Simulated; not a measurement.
In doubt: masses and optical values from hybrid runs of this build are listed as unsure (in some of the runs), which bears on the screening that GW takes from such a start.

Consider Sr2GaSbO6 (I4/m).

The structure is tetragonal, space group I4/m (No. 87). Conventional cell: a = 5.595 Å, b = 5.595 Å, c = 8.106 Å, α = 90.00°, β = 90.00°, γ = 90.00°. Nearest to Sr lie 12 O at 2.61 to 3.07 Å. Nearest to Ga lie 6 O at 2.00 to 2.04 Å. Nearest to Sb lie 6 O at 2.01 Å. Nearest to O lie 1 Ga at 2.00 Å and 1 Sb at 2.01 Å and 4 Sr at 2.61 to 3.07 Å. Nearest to O lie 1 Sb at 2.01 Å and 1 Ga at 2.04 Å and 4 Sr at 2.80 Å. Farther neighbours and most contacts between anions are not listed.

```yaml
crystal:
  lattice:
    - [-2.79729, 2.79729, 4.05299]
    - [2.79729, -2.79729, 4.05299]
    - [2.79729, 2.79729, -4.05299]
  atoms:
    - { symbol: Sr, position: [0.75000, 0.25000, 0.50000] }
    - { symbol: Sr, position: [0.25000, 0.75000, 0.50000] }
    - { symbol: Ga, position: [0.00000, 0.00000, 0.00000] }
    - { symbol: Sb, position: [0.50000, 0.50000, 0.00000] }
    - { symbol: O, position: [0.79195, 0.70861, 0.50056] }
    - { symbol: O, position: [0.29139, 0.79195, 0.08334] }
    - { symbol: O, position: [0.70861, 0.20805, 0.91666] }
    - { symbol: O, position: [0.20805, 0.29139, 0.49944] }
    - { symbol: O, position: [0.74791, 0.74791, 0.00000] }
    - { symbol: O, position: [0.25209, 0.25209, 0.00000] }
```

The cell and positions are those that the Materials Project relaxed with its own functionals (PBE, PBE+U or r2SCAN), kept fixed. Spin-orbit coupling is left out unless a run names it.

Gaps computed with an electronic-structure code without a self-energy: HSE06 2.82 eV and PBE0 3.54 eV.

**Question.** Estimate the G0W0@HSE06 gap with 4×4×4 mesh, 270 empty bands, screening to 96 eV, PAW set soft_1 files.

About 3.60 eV: on its mesh the run moves the gap from 2.83 eV by +0.78 eV. Among the scalar-relativistic levels given, PBE0 is nearest (−0.06 eV). Bands and cutoff are finite, so the gap is not at the basis limit. The miss can reach some tenths of an eV and take either sign; the mesh is an error of its own. The many-body steps are scalar-relativistic: spin-orbit coupling is not in them.

What the underlying runs cost (Sr2GaSbO6, 10 atoms, k-mesh 4×4×4, cutoff 420 eV), all on 1 × NVIDIA H100 80GB HBM3 (shared by up to 6 runs) with 2 threads of AMD EPYC 7R13 (Zen 3), shared host:

| run | level | empty bands | screening cutoff | frequencies | wall time |
| --- | --- | --- | --- | --- | --- |
| SCF and bands | HSE06 | – | – | – | 43 s |
| G0W0 | HSE06 | 270 | 96 eV | contour deformation | 71 s |
| SCF and bands | PBE0 | – | – | – | 50 s |

[Paths, hosts, dates, memory and timing lines, banners, echoed tables and standing remarks are left out of the program output.]

[Logs are printed without paths, hosts, clocks, repeated set-up lines and the standing remarks that a program may print on its own settings, such as how far it seeks lower states.]

[Runs of the session that timed out or met a known fault of the program may be left out.]

[Cells called generated may have been cut or substituted from an entry of the Crystallography Open Database or the Materials Project.]

[Hosts, paths, dates, database ids (printed as entryN), source tags and the programs' standing remarks are cut or masked in the printed files.]
